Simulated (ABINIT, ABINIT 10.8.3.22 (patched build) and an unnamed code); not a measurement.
# Do two plane-wave codes agree on BP (F-43m)?

Aim: repeat a many-body step on BP (F-43m) in a second program.

Program: ABINIT 10.8.3.22 (patched build) and the unnamed code. Level of theory: PBE and many-body steps on it, plane waves. Results are calculated unless marked as measured.

This is a report of a sequence of runs, with most program output left out.

**1. Set-up**

Symmetry: F-43m, No. 216, cubic system. Conventional cell: a = 4.538 Å, b = 4.538 Å, c = 4.538 Å, α = 90.00°, β = 90.00°, γ = 90.00°. Nearest to B lie 4 P at 1.97 Å. Nearest to P lie 4 B at 1.97 Å. Farther neighbours are not listed.

The cell and positions come from the Crystallography Open Database and are kept as given unless a step says otherwise.

**2. Empty states on the mesh, 6×6×6 mesh, 61 bands**

This step: ABINIT 10.8.3.22 (patched build); DFT, PBE, plane waves, norm-conserving pseudopotentials.

The sums over transitions need many empty states on a uniform mesh; this step solves for them.

File run.abi:

```
acell 3*1.0 Angstrom
rprim 
  0.000000000000 2.269000000000 2.269000000000
  2.269000000000 0.000000000000 2.269000000000
  2.269000000000 2.269000000000 0.000000000000
ntypat 2
znucl 5 15
natom 2
typat 1 2
xred 
  0.000000000000 0.000000000000 0.000000000000
  0.250000000000 0.250000000000 0.250000000000
pp_dirpath "pseudos"
pseudos "B.upf, P.upf"
ecut 34
ngkpt 6 6 6
nshiftk 1
shiftk 0 0 0
kptopt 1
chksymbreak 0
iscf -2
irdden 1
istwfk *1
nband 61
nbdbuf 4
tolwfr 1e-09
nstep 60
prtvol 0
indata_prefix "in"
outdata_prefix "out"
tmpdata_prefix "tmp"
```

Started as:

```
abinit run.abi > log
```

Hardware: 1 MPI rank of Arm Neoverse V2, shared host.

This step gave:

- gap: 1.347 eV
- k of the valence top: 0, 0, 0
- k of the conduction bottom: 0.5, 0.5, 0
- least direct gap: 3.407 eV
- k points computed: 16
- lowest point of the top converged band, above the valence top: 75.1663 eV

On this mesh the gap is 1.347 eV.

The density comes from a self-consistent run that is not shown.

**3. Screening, 6×6×6 mesh, 25 bands, screening to 114.3 eV**

The RPA dielectric matrix is built and inverted for each q.

This step: RPA screening on PBE, plane waves, norm-conserving pseudopotentials.

Edit run.abi of step 2 so:

```diff
@@ -20,10 +20,11 @@
 chksymbreak 0
-iscf -2
-irdden 1
 istwfk *1
-nband 61
-nbdbuf 4
-tolwfr 1e-09
-nstep 60
-prtvol 0
+occopt 1
+irdwfk 1
+optdriver 3
+nband 25
+ecuteps 4.2
+inclvkb 2
+awtr 1
+symchi 1
 indata_prefix "in"
```

Started as:

```
abinit run.abi > log
```

This step gave:

- ε∞ with local fields, on this mesh, along the program's q direction: 9.727
- the same without local fields: 10.64
- plasma frequency: 21.73 eV
- plane waves in the screening matrix: 59

Local fields lower ε∞ by 9 %.

**4. ABINIT, norm-conserving, Godby-Needs plasmon pole**

The self-energy is evaluated for the states that the input lists, and the levels follow from it, in one-shot runs by the linearised quasiparticle equation.

This step: G0W0 on PBE, plane waves, norm-conserving pseudopotentials.

Edit run.abi of step 3 so:

```diff
@@ -23,8 +23,17 @@
 irdwfk 1
-optdriver 3
+optdriver 4
 nband 25
+gwcalctyp 0
+ecutsigx 34
+symsigma 1
+nkptgw 2
+kptgw 
+  0.0000000000 0.0000000000 0.0000000000
+  0.5000000000 0.5000000000 0.0000000000
+bdgw 
+  2 7
+  3 6
 ecuteps 4.2
-inclvkb 2
-awtr 1
-symchi 1
+irdscr 1
+ppmodel 1
 indata_prefix "in"
```

Started as:

```
abinit run.abi > log
```

Numbers from this step:

| Quantity | Value |
| --- | --- |
| G0W0 gap on the points computed | 1.926 eV |
| starting gap on the mesh | 1.347 eV |
| k of the valence top | 0, 0, 0 |
| k of the conduction bottom | 0.5, 0.5, 0 |
| Z at the valence top | 0.797 |
| Z at the conduction bottom | 0.809 |
| least direct G0W0 gap on the computed points | 4.234 eV |

The gap on the mesh goes from 1.35 eV to 1.93 eV, a correction of +0.58 eV.

**5. Screening, 6×6×6 mesh, 25 bands, screening to 114.3 eV**

This step: RPA screening on PBE, plane waves, norm-conserving pseudopotentials.

Edit run.abi of step 4 so:

```diff
@@ -23,17 +23,14 @@
 irdwfk 1
-optdriver 4
+optdriver 3
 nband 25
-gwcalctyp 0
-ecutsigx 34
-symsigma 1
-nkptgw 2
-kptgw 
-  0.0000000000 0.0000000000 0.0000000000
-  0.5000000000 0.5000000000 0.0000000000
-bdgw 
-  2 7
-  3 6
 ecuteps 4.2
-irdscr 1
-ppmodel 1
+inclvkb 2
+awtr 1
+symchi 1
+gwcalctyp 2
+nfreqre 16
+freqremax 40 eV
+nfreqim 8
+spmeth 1
+nomegasf 120
 indata_prefix "in"
```

Started as:

```
abinit run.abi > log
```

This step gave:

```yaml
eps_infinity_with_local_fields_on_this_mesh_along_the_program_s_q_direction: 9.748
the_same_without_local_fields: 10.67
plasma_frequency: 21.73 eV
plane_waves_in_the_screening_matrix: 59
```

**6. ABINIT, norm-conserving, contour deformation**

This step: G0W0 on PBE, plane waves, norm-conserving pseudopotentials.

Edit run.abi of step 5 so:

```diff
@@ -23,14 +23,16 @@
 irdwfk 1
-optdriver 3
+optdriver 4
 nband 25
+gwcalctyp 2
+ecutsigx 34
+symsigma 1
+nkptgw 2
+kptgw 
+  0.0000000000 0.0000000000 0.0000000000
+  0.5000000000 0.5000000000 0.0000000000
+bdgw 
+  2 7
+  3 6
 ecuteps 4.2
-inclvkb 2
-awtr 1
-symchi 1
-gwcalctyp 2
-nfreqre 16
-freqremax 40 eV
-nfreqim 8
-spmeth 1
-nomegasf 120
+irdscr 1
 indata_prefix "in"
```

Started as:

```
abinit run.abi > log
```

Hardware: 1 MPI rank.

Numbers from this step:

```
G0W0 gap on the points computed              : 1.950 eV
starting gap on the mesh                     : 1.347 eV
k of the valence top                         : 0, 0, 0
k of the conduction bottom                   : 0.5, 0.5, 0
Z at the valence top                         : 0.79
Z at the conduction bottom                   : 0.802
least direct G0W0 gap on the computed points : 4.246 eV
```

Against G0W0 in ABINIT (6×6×6 mesh, 25 bands, screening to 114.3 eV, Godby-Needs plasmon pole), the gap moves by +0.024 eV.

**7. The unnamed code, norm-conserving, Godby-Needs plasmon pole**

This step: unnamed code; G0W0 on PBE, plane waves, norm-conserving pseudopotentials.

G0W0 replaces the xc potential by the self-energy, built once from these orbitals. Only a window of levels is corrected, while the sums run over the empty bands that the input names.

File input.yaml:

```yaml
crystal:
  lattice:
    - [0.0, 2.269, 2.269]
    - [2.269, 0.0, 2.269]
    - [2.269, 2.269, 0.0]
  atoms:
    - { symbol: B, position: [0.0, 0.0, 0.0] }
    - { symbol: P, position: [0.25, 0.25, 0.25] }
kpoints:
  mp_grid: { grid: [6, 6, 6] }
hamiltonian:
  xc: pbe
  pseudopotentials: { kind: nc, accuracy: standard }
scf:
  occupations: { method: fixed }
gw:
  n_empty_bands: 21
  ecut_chi: 114.29
  qp_bands: [v2, c2]
  qp_kpoints: [[0.0, 0.0, 0.0], [0.5, 0.5, 0.0]]
  screening: { model: godby_needs }
  pair_densities: pseudo
  plasmon_pole_fit_frequency: 21.7288
basis:
  ecutwfc: 925.19
```

Started as:

```
dft run input.yaml --threads 1 --pin off --max-ram 1382MiB --backend cpu --events-out ev --progress --plain --runs-dir out
```

Run time: 5.6 s. Hardware: 1 thread; peak memory 0.27 GiB.

Numbers from this step:

* G0W0 gap on the points computed: 1.942 eV
* starting gap on the mesh: 1.345 eV
* Z at the valence top: 0.7953
* Z at the conduction bottom: 0.8074
* k of the valence top: 0, 0, 0
* k of the conduction bottom: 0, -0.5, -0.5
* gap by the linearised equation: 1.944 eV

Against G0W0 in ABINIT (6×6×6 mesh, 25 bands, screening to 114.3 eV, Godby-Needs plasmon pole), the gap moves by +0.016 eV.

**8. The unnamed code, PAW, contour deformation**

This step: G0W0 on PBE, plane waves, PAW.

input.yaml, the sections that differ from step 7:

```yaml
hamiltonian:
  xc: pbe
gw:
  n_empty_bands: 21
  ecut_chi: 114.29
  qp_bands: [v2, c2]
  qp_kpoints: [[0.0, 0.0, 0.0], [0.5, 0.5, 0.0]]
  screening: { model: contour_deformation }
# crystal, kpoints, scf: as in step 7
# basis: removed
```

Elapsed: 2.7 s, on 1 thread; peak memory 0.25 GiB.

This step gave:

```
G0W0 gap on the points computed : 1.874 eV
starting gap on the mesh        : 1.333 eV
Z at the valence top            : 0.7928
Z at the conduction bottom      : 0.8047
k of the valence top            : 0, 0, 0
k of the conduction bottom      : 0, -0.5, -0.5
gap by the linearised equation  : 1.876 eV
```

Against G0W0 in ABINIT (6×6×6 mesh, 25 bands, screening to 114.3 eV, contour deformation), the gap moves by −0.076 eV.

**9. The unnamed code, norm-conserving, contour deformation**

This step: G0W0 on PBE, plane waves, norm-conserving pseudopotentials.

Edit input.yaml of step 8 so:

```diff
@@ -12,2 +12,3 @@
   xc: pbe
+  pseudopotentials: { kind: nc, accuracy: standard }
 scf:
@@ -20 +21,4 @@
   screening: { model: contour_deformation }
+  pair_densities: pseudo
+basis:
+  ecutwfc: 925.19
```

The job ended after 5.8 s (1 thread; peak memory 0.25 GiB).

Numbers from this step:

```yaml
g0w0_gap_on_the_points_computed: 1.958 eV
starting_gap_on_the_mesh: 1.345 eV
k_of_the_valence_top: 0, 0, 0
k_of_the_conduction_bottom: 0, -0.5, -0.5
gap_by_the_linearised_equation: 1.960 eV
```

Against G0W0 in ABINIT (6×6×6 mesh, 25 bands, screening to 114.3 eV, contour deformation), the gap moves by +0.008 eV.

**10. Side by side**

Times are wall times on the hardware named with each run, good to a factor of about two.

```csv
run,mesh,bands,screening cutoff (eV),DFT gap (eV),gap on the mesh (eV),direct (eV),ε∞ used,time
"ABINIT, norm-conserving, Godby-Needs plasmon pole",6×6×6,25,114.3,1.347,1.926,4.234,9.73,-
"ABINIT, norm-conserving, contour deformation",6×6×6,25,114.3,1.347,1.950,4.246,9.75,-
"unnamed code, norm-conserving, Godby-Needs plasmon pole",6×6×6,25,114.29,1.345,1.942,-,9.73,5.6 s
"unnamed code, PAW, contour deformation",6×6×6,25,114.29,1.333,1.874,-,9.79,2.7 s
"unnamed code, norm-conserving, contour deformation",6×6×6,25,114.29,1.345,1.958,-,9.73,5.8 s
```

**11. What came out**

```yaml
abinit_norm_conserving_godby_needs_plasmon_pole: 1.926 eV
abinit_norm_conserving_contour_deformation: 1.950 eV
dft_norm_conserving_godby_needs_plasmon_pole: 1.942 eV
dft_paw_contour_deformation: 1.874 eV
dft_norm_conserving_contour_deformation: 1.958 eV
known_limits: not at the basis limit
```

unnamed code, norm-conserving, Godby-Needs plasmon pole lies +0.016 eV from ABINIT, norm-conserving, Godby-Needs plasmon pole; the starts differ by −0.003 eV and the shifts by +0.019 eV. The unnamed code, PAW, contour deformation lies −0.076 eV from ABINIT, norm-conserving, contour deformation; the starts differ by −0.014 eV and the shifts by −0.062 eV. The unnamed code, norm-conserving, contour deformation lies +0.008 eV from ABINIT, norm-conserving, contour deformation; the starts differ by −0.003 eV and the shifts by +0.011 eV. Rows with PAW differ in potentials and in the treatment of core-valence exchange; only pairs with norm-conserving files and the same frequency model test the programs themselves. The unnamed code builds its density on the GW mesh itself and its time holds the whole chain; ABINIT read a density from a denser mesh. Bands and cutoff are finite, so the gap is not at the basis limit. The miss can reach some tenths of an eV and take either sign; the mesh is an error of its own. In the G0W0 runs levels were corrected at 2 k points alone, so a gap called «on the mesh» is the least over those, and an edge elsewhere would be missed. A denser mesh or path gives a starting gap of 1.26 eV: the GW mesh misses a band edge, so its gaps are not the fundamental one.

[Paths, hosts, dates, memory and timing lines, banners, echoed tables and standing remarks are left out of the program output.]

[Logs are printed without paths, hosts, clocks, repeated set-up lines and the standing remarks that a program may print on its own settings, such as how far it seeks lower states.]

[Runs of the session that timed out or met a known fault of the program may be left out.]

[Hosts, paths, dates, database ids (printed as entryN), source tags and the programs' standing remarks are cut or masked in the printed files.]

[G0W0 gaps are taken among the corrected bands and points alone; a level outside them can change the order at an edge.]

[Where the unnamed code stands beside ABINIT at settings called matched, ABINIT's density can come from a denser mesh and the files from another edition; pairs whose starting gaps differed by over 0.03 eV were left out, so agreement reads better than it is.]
